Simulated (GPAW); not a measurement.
# Optical response of Be2C, part 2 of 2

Wanted: where Be2C starts to absorb, how strongly, and its refractive index. The cell comes from an older database entry, whose edges can differ from later determinations, mostly by under a per cent.

GPAW 26.7.0; DFT, PBE, plane-wave PAW (GPAW data sets), scalar-relativistic, RPA, optical limit.

So far. Step 2 (Ground state): There is a gap, 1.30 eV on this mesh (points off the mesh can give less), so no carriers' term is needed.

The database entry behind the starting cell differs from later determinations by our own check (0.1 to 0.3 % short, probably kX units), so it need not match the best structure at ambient conditions.

### Step 4. Dielectric function, RPA (continued)

Some rows of df_x.csv (energy; Re and Im without local fields; Re and Im with them):

```text
0.000000, 7.084102, 0.000000, 6.639580, 0.000000
0.555532, 7.118695, 0.018854, 6.670245, 0.016709
1.143969, 7.234274, 0.040709, 6.772613, 0.036030
1.768324, 7.459420, 0.068966, 6.971640, 0.060883
2.431988, 7.849875, 0.111107, 7.315620, 0.097662
3.138794, 8.533633, 0.190691, 7.914543, 0.166406
3.893091, 9.971113, 0.558696, 9.161348, 0.481947
4.699832, 10.994908, 3.361267, 10.131638, 2.846262
5.564682, 13.212987, 4.231228, 11.898852, 3.418505
6.494155, 16.494525, 9.963675, 14.316522, 7.887223
7.495775, -2.998267, 18.367204, -1.025896, 17.420756
8.578281, -9.097973, 11.283396, -8.016261, 12.626824
9.751884, -3.247899, 5.024736, -3.021660, 5.012335
11.028587, -3.408216, 4.181102, -3.052422, 4.480983
12.422601, -2.598567, 2.261100, -2.413968, 2.305726
13.950874, -2.058430, 1.716503, -1.969344, 1.861977
15.633783, -1.504710, 0.978553, -1.432381, 1.118263
17.496047, -0.705565, 0.536529, -0.687439, 0.567477
19.567954, -0.294715, 0.321112, -0.282503, 0.341910
```

The Im ε, E ∥ x has structure finer than the step of the table below, so its rows give means over 0.5 eV, whole bins alone (the curve runs from 0 to 21.9 eV). Peaks (eV: height): 7.32: 23.2, 8.27: 19.1.

Values under the direct gap are tails of Lorentzian lines. The Im ε, E ∥ x by photon energy; means over each step:

| photon energy (eV) | Im ε, E ∥ x |
| --- | --- |
| 0.5 | 0.0150 |
| 1.0 | 0.0311 |
| 1.5 | 0.0496 |
| 2.0 | 0.0724 |
| 2.5 | 0.103 |
| 3.0 | 0.150 |
| 3.5 | 0.246 |
| 4.0 | 0.678 |
| 4.5 | 1.73 |
| 5.0 | 2.45 |
| 5.5 | 3.42 |
| 6.0 | 5.07 |
| 6.5 | 8.25 |
| 7.0 | 17.4 |
| 7.5 | 18.1 |
| 8.0 | 15.9 |
| 8.5 | 14.3 |
| 9.0 | 7.11 |
| 9.5 | 6.15 |
| 10.0 | 5.50 |
| 10.5 | 5.94 |
| 11.0 | 4.85 |
| 11.5 | 4.26 |
| 12.0 | 2.62 |
| 12.5 | 2.35 |
| 13.0 | 2.03 |
| 13.5 | 2.08 |
| 14.0 | 1.78 |
| 14.5 | 1.31 |
| 15.0 | 1.20 |
| 15.5 | 1.21 |
| 16.0 | 0.859 |
| 16.5 | 0.750 |
| 17.0 | 0.680 |
| 17.5 | 0.607 |
| 18.0 | 0.670 |
| 18.5 | 0.556 |
| 19.0 | 0.359 |
| 19.5 | 0.347 |
| 20.0 | 0.394 |
| 20.5 | 0.335 |
| 21.0 | 0.273 |
| 21.5 | 0.294 |

Re ε, E ∥ x against photon energy:

| photon energy (eV) | Re ε, E ∥ x |
| --- | --- |
| 0.0 | 6.64 |
| 0.5 | 6.66 |
| 1.0 | 6.74 |
| 1.5 | 6.87 |
| 2.0 | 7.07 |
| 2.5 | 7.36 |
| 3.0 | 7.77 |
| 3.5 | 8.38 |
| 4.0 | 9.39 |
| 4.5 | 10.7 |
| 5.0 | 10.1 |
| 5.5 | 11.6 |
| 6.0 | 12.5 |
| 6.5 | 14.4 |
| 7.0 | 15.0 |
| 7.5 | -0.985 |
| 8.0 | 2.53 |
| 8.5 | -7.42 |
| 9.0 | -4.57 |
| 9.5 | -3.79 |
| 10.0 | -2.01 |
| 10.5 | -2.74 |
| 11.0 | -3.14 |
| 11.5 | -4.28 |
| 12.0 | -3.23 |
| 12.5 | -2.34 |
| 13.0 | -2.18 |
| 13.5 | -1.93 |
| 14.0 | -1.99 |
| 14.5 | -1.84 |
| 15.0 | -1.34 |
| 15.5 | -1.44 |
| 16.0 | -1.38 |
| 16.5 | -0.900 |
| 17.0 | -0.957 |
| 17.5 | -0.685 |
| 18.0 | -0.632 |
| 18.5 | -0.716 |
| 19.0 | -0.481 |
| 19.5 | -0.309 |
| 20.0 | -0.245 |
| 20.5 | -0.175 |
| 21.0 | -0.114 |
| 21.5 | 0.0454 |

Table of refractive index n and extinction k by photon energy:

| photon energy (eV) | n | k |
| --- | --- | --- |
| 0 | 2.58 | 0 |
| 1 | 2.60 | 0.00598 |
| 2 | 2.66 | 0.0136 |
| 3 | 2.79 | 0.0266 |
| 4 | 3.07 | 0.114 |
| 5 | 3.20 | 0.374 |
| 6 | 3.59 | 0.640 |
| 7 | 4.38 | 2.03 |
| 8 | 2.97 | 2.51 |
| 9 | 1.36 | 2.54 |
| 10 | 1.42 | 2.00 |
| 11 | 1.10 | 2.08 |
| 12 | 0.667 | 1.92 |
| 13 | 0.629 | 1.61 |
| 14 | 0.594 | 1.53 |
| 15 | 0.465 | 1.25 |
| 16 | 0.347 | 1.22 |
| 17 | 0.314 | 1.03 |
| 18 | 0.383 | 0.883 |
| 19 | 0.242 | 0.734 |
| 20 | 0.340 | 0.600 |
| 21 | 0.292 | 0.446 |

The loss function −Im 1/ε at q → 0, E ∥ x has structure finer than the step of the table below, so its rows give means over 1 eV, whole bins alone (the curve runs from 0 to 21.9 eV). Peaks (eV: height): 21.2: 3.97.

Values under the direct gap are tails of Lorentzian lines. Table of loss function −Im 1/ε at q → 0, E ∥ x by energy loss; means over each step:

| energy loss (eV) | loss function −Im 1/ε at q → 0, E ∥ x |
| --- | --- |
| 1 | 6.9e-4 |
| 2 | 0.00145 |
| 3 | 0.00251 |
| 4 | 0.00731 |
| 5 | 0.0216 |
| 6 | 0.0267 |
| 7 | 0.0350 |
| 8 | 0.0613 |
| 9 | 0.0918 |
| 10 | 0.146 |
| 11 | 0.139 |
| 12 | 0.157 |
| 13 | 0.235 |
| 14 | 0.246 |
| 15 | 0.338 |
| 16 | 0.368 |
| 17 | 0.554 |
| 18 | 0.780 |
| 19 | 1.01 |
| 20 | 1.89 |
| 21 | 3.11 |

The reflectivity at normal incidence, E ∥ x has structure finer than the step of the table below, so its rows give means over 0.5 eV, whole bins alone (the curve runs from 0 to 21.9 eV). Peaks (eV: height): 7.44: 54.0, 8.70: 63.6, 11.79: 59.4, 14.49: 57.8, 16.13: 59.4, 16.96: 54.9, 18.74: 57.2.

Reflectivity at normal incidence, E ∥ x against photon energy; means over each step:

| photon energy (eV) | reflectivity at normal incidence, E ∥ x (%) |
| --- | --- |
| 0.5 | 19.5 |
| 1.0 | 19.7 |
| 1.5 | 20.1 |
| 2.0 | 20.6 |
| 2.5 | 21.3 |
| 3.0 | 22.3 |
| 3.5 | 23.7 |
| 4.0 | 25.7 |
| 4.5 | 28.1 |
| 5.0 | 28.4 |
| 5.5 | 31.2 |
| 6.0 | 33.9 |
| 6.5 | 38.4 |
| 7.0 | 46.9 |
| 7.5 | 50.4 |
| 8.0 | 47.9 |
| 8.5 | 60.3 |
| 9.0 | 55.5 |
| 9.5 | 51.1 |
| 10.0 | 43.7 |
| 10.5 | 46.5 |
| 11.0 | 48.7 |
| 11.5 | 56.2 |
| 12.0 | 58.3 |
| 12.5 | 52.4 |
| 13.0 | 52.0 |
| 13.5 | 47.9 |
| 14.0 | 51.6 |
| 14.5 | 56.1 |
| 15.0 | 50.0 |
| 15.5 | 50.5 |
| 16.0 | 57.2 |
| 16.5 | 51.4 |
| 17.0 | 52.9 |
| 17.5 | 47.9 |
| 18.0 | 43.2 |
| 18.5 | 50.3 |
| 19.0 | 53.8 |
| 19.5 | 45.0 |
| 20.0 | 37.7 |
| 20.5 | 37.7 |
| 21.0 | 35.5 |
| 21.5 | 22.9 |

From ε follow the optical constants at some laser and lamp lines:

| wavelength (nm) | n | k | R (%) | 1/α |
| --- | --- | --- | --- | --- |
| 1550 | 2.59 | 0.005 | 19.6 | 26 µm |
| 633 | 2.66 | 0.013 | 20.5 | 3.8 µm |
| 532 | 2.69 | 0.017 | 21.0 | 2.5 µm |
| 450 | 2.75 | 0.022 | 21.8 | 1.6 µm |
| 365 | 2.87 | 0.037 | 23.4 | 787 nm |
| 308 | 3.07 | 0.124 | 26.0 | 197 nm |
| 193 | 3.86 | 0.975 | 37.2 | 16 nm |

Below the direct gap, k and the depth come from the tails of the Lorentzian lines, not from transitions.

Rows near the edge hang on the gap, which this functional as a rule makes too small, and phonon-assisted absorption is left out.

### Step 5. What came out

| Quantity | Value |
| --- | --- |
| electronic dielectric constant ε∞, mean over x, y and z (by symmetry where fewer were run) (RPA) | 6.64 |
| main peak of Im epsilon, first axis | 7.31 eV |

**Reading.** At this level (PBE, RPA) Be2C has ε∞ = 6.64 and n = 2.59 at 1550 nm, and Im ε peaks at 7.3 eV. On the mesh the gap is 1.16 eV and the least direct gap 4.11 eV, so on this mesh the band edges lie at different points. Local fields change the static value along x from 7.08 to 6.64 (-6 %). Distinct maxima of Im ε, read by a parabola through the highest points, lie at 7.31 eV (23), 8.25 eV (19) and 10.48 eV (6.3). Excitons and phonon-assisted transitions are missing; PBE gaps are as a rule too small, which pulls the onset down and ε∞ up. The sum runs over mesh points, so small or evenly spaced maxima can still be ripples of the mesh.

Run times and hardware (GPAW, PBE, Be2C, 3 atoms, cutoff 500 eV), all on 1 thread of Arm Neoverse V2, shared host:

| run | k-mesh | local-field cutoff | wall time |
| --- | --- | --- | --- |
| SCF | 9×9×9 | – | 3.8 s |
| states at fixed density | 12×12×12 | – | 11 s |
| dielectric function | 12×12×12 | 60 eV | 2.7 s |

Each time is that of one step. Some steps read the files of earlier runs, which need not all be listed here.

[Machine, clock and banner lines and Python warnings are left out of the logs.]

[Logs are printed without paths, hosts, clocks, repeated set-up lines and the standing remarks that a program may print on its own settings, such as how far it seeks lower states.]

[Hosts, paths, dates, database ids (printed as entryN), source tags and the programs' standing remarks are cut or masked in the printed files.]
